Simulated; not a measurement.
# Pb_Ag in AgCl (Fm-3m), charge +1, part 2 of 2

How does the lattice of AgCl (Fm-3m) respond to Pb_Ag at charge +1, and which states lie at the filling edge? The model is a cell of 54 host atoms with 1 Ag taken out and 1 Pb put in.

Plane-wave PAW DFT, r2SCAN; relaxation and single points of a defect supercell at fixed charge in a uniform background.

So far: The structure; Geometry, r2SCAN.

### 3. Levels and charges at this geometry

Level of this step: plane-wave PAW DFT, r2SCAN; single point of a charged defect supercell on the structure relaxed with r2SCAN; PAW set soft_1.

Defect states can disperse in a cell of this size, so the energy is taken again at a 2×2×2 shifted mesh, on the relaxed structure. This run also reports how far each state near the gap is spread.

The sampling is now a 2×2×2 shifted mesh.

qp1.point/input.yaml reads:

```yaml
crystal:
  checkpoint: "../qp1.relax.run"
  host: checkpoint
total_charge: 1
basis:
  ecutwfc: 500
  xc_grid: 2
hamiltonian:
  xc: r2scan
  pseudopotentials: { kind: paw, paw: { folder: soft_1 } }
kpoints:
  mp_grid: { grid: [2, 2, 2], shift: [0.5, 0.5, 0.5] }
scf:
  occupations: { method: fermi_dirac, width: 0.01 }
  max_iter: 80
output:
  forces: true
  eigenvalues: true
  charged_corrections:
    epsilon: 5.33
    static_epsilon: 16.41
    defect_position: [0.666667, 0.666667, 0.333333]
  eigenstates: { localisation: true }
  populations: true
  band_densities: [{ bands: [v1, v1] }, { bands: [c1, c1] }]
  write_density: true
  write_potential: true
  volumetric_format: npy
  elf: true
checkpoint:
  read: "../qp1.relax.run"
  write: "../qp1.point.run"
  compress: false
  write_wavefunctions: false
  write_every: 100000
```

Started as:

```sh
dft run input.yaml --threads 8 --pin off --max-ram 15073MiB --backend cpu --events-out ev --progress --plain --runs-dir out
```

Numbers of over 12 decimals in the logs are rounded to 6 here.

What it wrote:

```text
[...]
crystal.checkpoint: the structure is that of <dir>, a `relax` run, at its step 4: its result, under r2scan at a charge of 1 e; 54 atoms read, 0 with a starting moment; crystal.structure_sha256 for this input is
[...]
Crystal: 54 atoms, lattice volume = 1151.026 Å³
Basis set: ecut = 500 eV, 29123 PW (Γ), exchange–correlation on 180×180×180 points (8 copies of the dense FFT grid, shifted against one another)
Bands: 418, of which v1, the nominal top of the filled ones, is band 348 counted from 1 (347 counted from 0)
Symmetry: 1 space group operations
[...]
k-points: 4 of 8 (time reversal used)
[...]
SCF iter   6: F=-238926.225351 eV  HF=-238926.225351 eV  |F-HF|=4.95e-9  |Δ(HF+E_count)|=   1.28e-8  Δρ=1.69e-6  dr2=4.10e-8  dr2_τ=2.86e-9  ethr=1.44e-11  ⟨swp⟩=10.8  Hψ=12388  notcnv=0
SCF 1 converged in 6 iterations: F = -238926.225351 eV  dr2 = 4.10e-8
[...]
SCF converged after 6 iterations
Free energy (F): -238926.225351 eV
[...]
Internal energy: -238926.225351 eV  (E = F + TS)
E sigma→0 (E₀):  -238926.225351 eV
Fermi energy:    8.780615 eV
[...]
--- Forces (eV/Å), atoms counted from 1 ---
  atom   1  Ag     0.00104471     0.00014369     0.01062993
  atom   2  Cl     0.01173405     0.01296334     0.00387729
  [... 12 atoms left out ...]
  atom  15  Ag    -0.00015848     0.00299140     0.00316993
  [... 12 atoms left out ...]
  atom  28  Cl    -0.00046363     0.00606017    -0.02367961
  [... 3 atoms left out ...]
  atom  32  Cl    -0.00032941    -0.02181695    -0.00023016
  [... 1 atom left out ...]
  atom  34  Cl     0.02074055     0.00568459     0.00046954
  [... 4 atoms left out ...]
  atom  39  Ag     0.00355178     0.00238095     0.00319250
  [... 4 atoms left out ...]
  atom  44  Cl    -0.02657848    -0.00322286    -0.00018349
  [... 1 atom left out ...]
  atom  46  Cl     0.00280560     0.02700820     0.00008706
  [... 3 atoms left out ...]
  atom  50  Cl     0.00134836     0.00098620     0.02809631
  atom  51  Pb    -0.00004916     0.00100739     0.00163480
  [... 1 atom left out ...]
  atom  53  Ag     0.00395680     0.00186174     0.00140174
  [... 1 atom left out ...]
  max |Σ_I F_I| component: 1.86e-3 eV/Å
--- Charged-cell corrections in eV (Makov–Payne, q = +1.000 e, ε = 5.330 of the electrons, 16.410 with the ions) ---
[...]
E_corr1          = +0.372282  (monopole, q²α_M/2εL)
  F Makov-Payne    = n/a  (the rows are of the electrons' constant alone; dft place-levels tells what screens the charge)
[...]
--- Band table (eV) ---
[...]
[... further k-points left out ...]
--- Löwdin populations: 54 sites ---
  site symbol       q [e]
     0     Ag     18.3892
     1     Cl      7.5180
  [... 12 atoms left out ...]
    14     Ag     18.3923
  [... 12 atoms left out ...]
    27     Cl      7.4547
  [... 3 atoms left out ...]
    31     Cl      7.4548
  [... 1 atom left out ...]
    33     Cl      7.4548
  [... 4 atoms left out ...]
    38     Ag     18.3923
  [... 4 atoms left out ...]
    43     Cl      7.4547
  [... 1 atom left out ...]
    45     Cl      7.4545
  [... 3 atoms left out ...]
    49     Cl      7.4546
    50     Pb     13.2335
  [... 1 atom left out ...]
    52     Ag     18.3923
  [... 1 atom left out ...]
  spilling = 0.002835 (of n_electrons = 696.000000)
--- Band densities, each state counted as filled ---
  window                                       electrons  max residual (eV)  cut levels
  bands: [v1, v1]                               2.000000             2.3e-9           1
  bands: [c1, c1]                               2.000000             5.6e-5           0
```

Elapsed: 4.3 min, on 8 threads of Arm Neoverse N1, shared host; peak memory 10 GiB; 31 min of CPU time.

The column dr2 measures how far the density is from self-consistency, as an energy; F and HF (Harris–Foulkes) agree once it is small.

Under r2SCAN at a 2×2×2 shifted mesh the largest force component on this structure is 0.03 eV/Å.

States next to the filling edge at the first k-point, on the run's own zero (eigenstates.tsv). The participation number counts the atoms that a state is spread over, of 54; bands count from 0.

```csv
spin,band,energy (eV),occupation,participation,largest share on,share
both,342,7.623,2.00,43.8,Ag11,0.03
both,343,7.716,2.00,46.9,Ag5,0.04
both,344,7.716,2.00,46.9,Ag25,0.04
both,345,7.761,2.00,44.4,Ag35,0.03
both,346,7.771,2.00,40.2,Ag17,0.04
both,347,7.772,2.00,40.1,Ag27,0.04
both,348,9.780,0.00,50.9,Ag25,0.03
both,349,11.080,0.00,16.6,Pb51,0.21
both,350,11.265,0.00,9.3,Pb51,0.30
both,351,11.268,0.00,9.6,Pb51,0.29
both,352,11.526,0.00,35.5,Pb51,0.06
```

Under r2SCAN at the first k-point of a 2×2×2 shifted mesh, the highest filled state is spread over 40 of 54 atoms, and the lowest empty one, 2.01 eV above it, is spread over 51 of 54 atoms.

Valence electrons by atom (Löwdin), nearest atoms first, with the excess over far atoms of the same element, which can also hold differences between inequivalent host sites (the log counts sites from 0):

| atom | distance from the centre (Å) | electrons | excess |
| --- | --- | --- | --- |
| Pb51 | 0.01 | 13.233 | - |
| Cl50 | 2.85 | 7.455 | -0.063 |
| Cl46 | 2.85 | 7.454 | -0.063 |
| Cl44 | 2.86 | 7.455 | -0.063 |
| Cl34 | 2.86 | 7.455 | -0.062 |
| Cl32 | 2.87 | 7.455 | -0.062 |
| Cl28 | 2.87 | 7.455 | -0.063 |
| Ag15 | 3.99 | 18.392 | 0.001 |

Smooth density of the highest filled band in the ac plane at fractional y = 0.667, through the centre, with atoms of Ag and Pb within 0.45 Å of it.

Ten steps, logarithmic in the rise over the least value, from '0' (0.00 × 1e-2 Å⁻³) to '9' (4.91 × 1e-2 Å⁻³), each cell a mean:
```
885100002589863000003788620000147
555200000145653000001465430011014
101100011001111000000011110011100
000000000000000000000000000000000
000100000000001000000000000000000
200110012221001100122320000001233
751000003676410000146763000001477
985100003688730000036897310001479
986200001577641000002688630000258
565200000133331000000344320010013
122100011000010000000011000011100
000000000000000000000000000000100
000000000000000000000000000000000
100000002320000000000000000000133
621000013674200000000000000001257
975200014798641000000000000001368
886300002478742000000000000000146
464200000025531000000000000000001
011100000001110000000000000000000
000000000000000000000000000000000
001100000000011100000000000000000
100110012332001100012220000000121
541000014777510000145653000000255
975100013799851000047986200000258
```
Columns run along a (11.8 Å), rows up along c (11.8 Å). Atoms in or near the plane, at fractional coordinates: Ag at (0.01, 0.99), Ag at (0.01, 0.33), Ag at (0.00, 0.67), Ag at (0.33, 0.00), Ag at (0.33, 0.33), Ag at (0.33, 0.67), Ag at (0.67, 0.99), Pb at (0.67, 0.33), Ag at (0.67, 0.67).

Smooth density of the lowest empty band in the ac plane at fractional y = 0.667, through the centre, with atoms of Ag and Pb within 0.45 Å of it.

Values in units of 1e-3 Å⁻³, 13 rows by 16 columns, each cell a mean:
```
4.5 1.6 1.9 1.6 2.4 3.9 1.8 2.4 1.4 1.8 3.0 2.3 2.2 1.4 1.8 2.4
2.2 2.1 1.8 1.2 1.5 2.2 2.4 2.1 1.3 1.1 1.5 1.7 2.0 1.4 1.1 1.7
1.9 1.3 1.5 2.0 2.1 2.0 1.3 1.2 1.7 1.9 1.6 1.3 1.1 1.6 2.2 2.2
2.6 2.1 1.5 2.3 1.7 3.4 2.3 1.3 1.8 1.8 2.9 1.8 1.5 1.6 2.6 2.2
5.9 2.2 1.9 1.9 2.5 6.3 1.7 2.2 1.5 2.1 4.6 2.7 2.2 1.5 2.2 3.3
2.2 2.6 1.9 1.1 1.7 2.3 2.5 2.3 1.4 1.4 2.0 2.1 2.3 1.3 1.1 2.0
1.6 1.4 1.5 1.6 1.6 1.6 1.5 1.6 2.1 2.2 1.3 1.0 1.3 1.5 1.5 1.6
1.9 1.4 1.2 2.0 1.8 2.0 1.8 1.2 2.6 4.0 2.4 1.1 0.7 1.3 2.4 1.8
6.2 1.5 1.4 1.7 2.0 7.0 1.8 1.6 1.3 2.1 2.5 2.1 1.7 1.1 2.1 2.8
1.9 1.8 1.6 1.1 1.7 1.9 1.9 2.1 0.9 0.8 1.6 3.1 3.9 1.6 1.4 2.1
1.7 1.7 1.6 1.3 1.4 1.7 1.7 1.6 1.3 1.0 1.0 2.0 2.5 1.8 1.4 1.5
2.1 1.2 1.3 2.3 2.4 2.3 1.4 1.0 1.7 2.3 2.0 1.6 1.2 1.7 2.5 2.4
4.3 2.3 1.6 2.4 1.9 6.0 2.2 1.6 1.8 1.8 4.4 2.4 1.9 1.6 2.5 2.5
```
Columns run along a (11.8 Å), rows up along c (11.8 Å). Atoms in or near the plane, at fractional coordinates: Ag at (0.01, 0.99), Ag at (0.01, 0.33), Ag at (0.00, 0.67), Ag at (0.33, 0.00), Ag at (0.33, 0.33), Ag at (0.33, 0.67), Ag at (0.67, 0.99), Pb at (0.67, 0.33), Ag at (0.67, 0.67).

Electrostatic potential energy in the ac plane at fractional y = 0.667, through the centre, with atoms of Ag and Pb within 0.45 Å of it. With pseudopotentials it is smooth inside the atoms' cores, unlike the true potential.

Values in eV, 13 rows by 16 columns, each cell a mean:
```
-10  -9  11  12   1 -10 -13   9  12   6  -9 -14   2  12  11  -5
  6   6  11  13  12   9   7  11  13  12  10   5   9  12  13  12
 12  13  12  11   7  10  12  13  12   8   9  12  13  12  10   9
 -6   9  12   6 -14  -9   5  12  11  -7 -11  -3  11  12   2 -13
 -9  -5  12  11  -6  -8 -11  10  12   3  -9 -13   3  12   8  -9
 -1   3  11  13  11   4   3  10  12  12   7   1   8  12  13   9
 12  12  12  12  12  12  12  12  11   9  10  11  12  13  12  12
  0  11  12   7  -7  -2  10  12   8  -9 -11   1  11  12   5  -7
 -6  -3  12   8 -12  -5  -6  11   9 -10 -19 -17   2  11   6 -12
 -9  -4  11  12   6  -7  -6  10  12   7  -8 -15  -2  10  12   4
 12  11  12  13  12  12  11  12  13  12  10   8   9  11  12  12
  9  12  13  10   2   6  12  13  12   6   5  11  12  12   9   4
 -9   4  12   8 -13  -8  -2  12  11  -8 -10  -6  10  12   4 -14
```
Columns run along a (11.8 Å; values clipped at the 3rd and 97th percentile), rows up along c (11.8 Å). Atoms in or near the plane, at fractional coordinates: Ag at (0.01, 0.99), Ag at (0.01, 0.33), Ag at (0.00, 0.67), Ag at (0.33, 0.00), Ag at (0.33, 0.33), Ag at (0.33, 0.67), Ag at (0.67, 0.99), Pb at (0.67, 0.33), Ag at (0.67, 0.67).

### 4. A variation

The same structure is run with another model, to see what that does to the forces and levels; the change is named below.

qp1.try0/input.yaml reads:

```yaml
crystal:
  lattice:
    - [0.0, 8.317989, 8.317989]
    - [8.317989, 0.0, 8.317989]
    - [8.317989, 8.317989, 0.0]
  atoms:
    - { symbol: Ag, position: [0.0029308, 0.00238852, -0.00186547] }
    - { symbol: Cl, position: [0.16555265, 0.16574128, 0.16513205] }
[... 12 atom lines left out ...]
    - { symbol: Ag, position: [0.00625853, 0.66599255, 0.33311729] }
[... 12 atom lines left out ...]
    - { symbol: Cl, position: [0.49395575, 0.49441568, 0.5048245] }
[... 3 atom lines left out ...]
    - { symbol: Cl, position: [0.49427178, 0.83870023, 0.16092973] }
[... 1 atom line left out ...]
    - { symbol: Cl, position: [0.49402226, 0.83945071, 0.50484007] }
[... 2 atom lines left out ...]
    - { symbol: Ag, position: [0.66715152, 0.00596487, -0.00718037] }
[... 1 atom line left out ...]
    - { symbol: Ag, position: [0.66606627, 0.00662383, 0.33267158] }
[... 4 atom lines left out ...]
    - { symbol: Cl, position: [0.8382436, 0.49415616, 0.16210537] }
[... 1 atom line left out ...]
    - { symbol: Cl, position: [0.83833984, 0.49451008, 0.50484204] }
[... 2 atom lines left out ...]
    - { symbol: Ag, position: [0.66691042, 0.66622912, -0.00650931] }
    - { symbol: Cl, position: [0.83817841, 0.83806766, 0.16164682] }
    - { symbol: Pb, position: [0.66570635, 0.66665198, 0.33353816] }
[... 1 atom line left out ...]
    - { symbol: Ag, position: [0.66637824, 0.66639817, 0.67305695] }
    - { symbol: Cl, position: [0.83344575, 0.83097524, 0.83645196] }
  host:
    repeats: [3, 3, 3]
    atoms:
      - { symbol: Ag, position: [0.0, 0.0, 0.0] }
      - { symbol: Cl, position: [0.5, 0.5, 0.5] }
total_charge: 1
basis:
  ecutwfc: "40.4 Ry"
  xc_grid: 2
hamiltonian:
  xc: revpbe
  pseudopotentials: { kind: paw, paw: { folder: soft_1 } }
kpoints:
  mp_grid: { grid: [1, 1, 1], shift: [0.25, 0.25, 0.25] }
scf:
  occupations: { method: fixed }
  mixing: { preconditioner: local_kerker }
  max_iter: 80
output:
  forces: true
  eigenvalues: true
  charged_corrections:
    epsilon: 5.33
    static_epsilon: 16.41
    defect_position: [0.666667, 0.666667, 0.333333]
```

What it wrote:

```text
[...]
Crystal: 54 atoms, lattice volume = 1151.026 Å³
Basis set: ecut = 549.670002 eV, 33775 PW (Γ), exchange–correlation on 180×180×180 points (8 copies of the dense FFT grid, shifted against one another)
Bands: 418, of which v1, the nominal top of the filled ones, is band 348 counted from 1 (347 counted from 0)
Symmetry: 1 space group operations
[...]
k-points: 1
[...]
SCF iter   1: F=—  HF=-238696.421426 eV  |F-HF|=—  |Δ(HF+E_count)|=         —  Δρ=6.74e-2  dr2=6.94e1  ethr=3.10e-3  ⟨swp⟩=5.0  Hψ=1207  notcnv=0  defer=65
[...]
SCF iter   3: F=—  HF=-238674.454771 eV  |F-HF|=—  |Δ(HF+E_count)|=    2.25e0  Δρ=7.90e-3  dr2=7.48e-1  ethr=1.24e-3  ⟨swp⟩=3.0  Hψ=613  notcnv=0  defer=47
automatic band count: iteration 3 solves 403 bands in place of 418: the levels show a gap, and the empty bands left out lie too high to hold charge; the band table lists the bands solved (type scf.n_extra_bands for more)
SCF iter   4: F=—  HF=-238674.375677 eV  |F-HF|=—  |Δ(HF+E_count)|=   7.91e-2  Δρ=1.74e-3  dr2=2.94e-2  ethr=1.07e-4  ⟨swp⟩=3.0  Hψ=680  notcnv=0  defer=53
[...]
SCF iter   9: F=-238674.375602 eV  HF=-238674.375602 eV  |F-HF|=1.46e-8  |Δ(HF+E_count)|=   2.02e-7  Δρ=1.57e-6  dr2=4.10e-8  ethr=1.44e-11  ⟨swp⟩=14.0  Hψ=2453  notcnv=0
SCF 1 converged in 9 iterations: F = -238674.375602 eV  dr2 = 4.10e-8
[...]
SCF converged after 9 iterations
Free energy (F): -238674.375602 eV
[...]
Internal energy: -238674.375602 eV  (E = F + TS)
E sigma→0 (E₀):  -238674.375602 eV
Fermi energy:    8.185332 eV
[...]
--- Forces (eV/Å), atoms counted from 1 ---
  atom   1  Ag    -0.00603259    -0.00703809    -0.00924876
  atom   2  Cl    -0.00625536    -0.00518717     0.00191314
  [... 12 atoms left out ...]
  atom  15  Ag    -0.00483082    -0.00786400    -0.00799149
  [... 12 atoms left out ...]
  atom  28  Cl     0.00545207     0.01032180     0.02361839
  [... 3 atoms left out ...]
  atom  32  Cl     0.00584620     0.02407264     0.00546518
  [... 1 atom left out ...]
  atom  34  Cl    -0.02603633    -0.00176755    -0.00489149
  [... 4 atoms left out ...]
  atom  39  Ag    -0.00783106    -0.00197028    -0.00773126
  [... 4 atoms left out ...]
  atom  44  Cl     0.02096650     0.00318257     0.00485971
  [... 1 atom left out ...]
  atom  46  Cl    -0.00313168    -0.02080257    -0.00624780
  [... 3 atoms left out ...]
  atom  50  Cl    -0.00416916    -0.00509102    -0.01926090
  atom  51  Pb     0.00021510     0.00108980     0.00147641
  [... 1 atom left out ...]
  atom  53  Ag    -0.00733090    -0.00958837    -0.00394627
  [... 1 atom left out ...]
  max |Σ_I F_I| component: 5.22e-6 eV/Å
[...]
E_corr1          = +0.372282  (monopole, q²α_M/2εL)
[...]
--- Band table (eV) ---
[...]
```

Elapsed: 66 s, on 8 threads; peak memory 3.6 GiB.

The change under test: basis.ecutwfc = "40.4 Ry" (was 500), scf.mixing.preconditioner = "local_kerker" and hamiltonian.xc = "revpbe" (was "r2scan"). Keys that steer the run, such as step limits, occupations and the start, can differ too, as the input shows.

With another functional, other potentials or another cell content the total energies don't compare. The largest force component is 0.026 eV/Å, against 0.011 at the end of the first run.

From the caveats of place-levels on the r2SCAN run of this state at a 2×2×2 shifted mesh, each cut to its opening words:

- charge +1: how wide its charge is, is not read beside other atoms or cores, and a band state would take no correction
- charge +1: its alignment with the host at atomic sites is doubtful: the cell is too small to show whether the defect's potential has decayed: take a larger one

### 5. Summary of results

- charge: +1
- total moment: none, the run has no spin polarisation
- energy gained in the first finished relaxation of this state as set up: 0.43 eV, from the randomly displaced start
- largest displacement from the ideal sites: 0.10 Å
- neighbours of Pb51: Cl 2.86, Cl 2.86, Cl 2.86, Cl 2.86, Cl 2.86, Cl 2.86 Å
- move of Pb51 off its site: 0.01 Å
- highest filled state at the first k-point: spread over 40 of 54 atoms
- lowest empty state at the first k-point: 2.01 eV above it, spread over 51 of 54 atoms

**Reading.** At charge +1 the cell relaxes by 0.43 eV from its start (a figure that depends in part on that start) in its first finished relaxation; after the last one (r2SCAN) atoms stand up to 0.10 Å from the ideal sites; at the first k-point the highest filled state is spread over 40 of 54 atoms and the lowest empty one lies 2.01 eV above it. place-levels (r2SCAN) holds charge +1 at 0 μB, and puts (+1/0) at 1.50 eV (with band filling) above the valence top, with a gap of 1.47 eV. The energy fell by 0.428 eV from the randomly displaced start; against the sites as typed, Cl34 ends farthest off, by 0.10 Å, once the mean shift is taken out. Against a neutral run at the same places, place-levels reads the difference in charge as wide (4.64 Å where it is widest against the cell, wide from 1.66 Å); the carrier so read can be that of either run. Limits: r2SCAN makes the gap too small and tends to spread out bound carriers; spin–orbit coupling, which can matter with heavy atoms, is left out.

[Logs are printed without paths, hosts, clocks, repeated set-up lines and the standing remarks that a program may print on its own settings, such as how far it seeks lower states.]

[Hosts, paths, dates, database ids (printed as entryN), source tags and the programs' standing remarks are cut or masked in the printed files.]

[A defect's name tells the site on which it was built; relaxed atoms can leave that site.]

[For some hosts the program warned that the k-mesh of the response run may be too coarse for force constants and the static dielectric constant; such warnings are not shown here.]
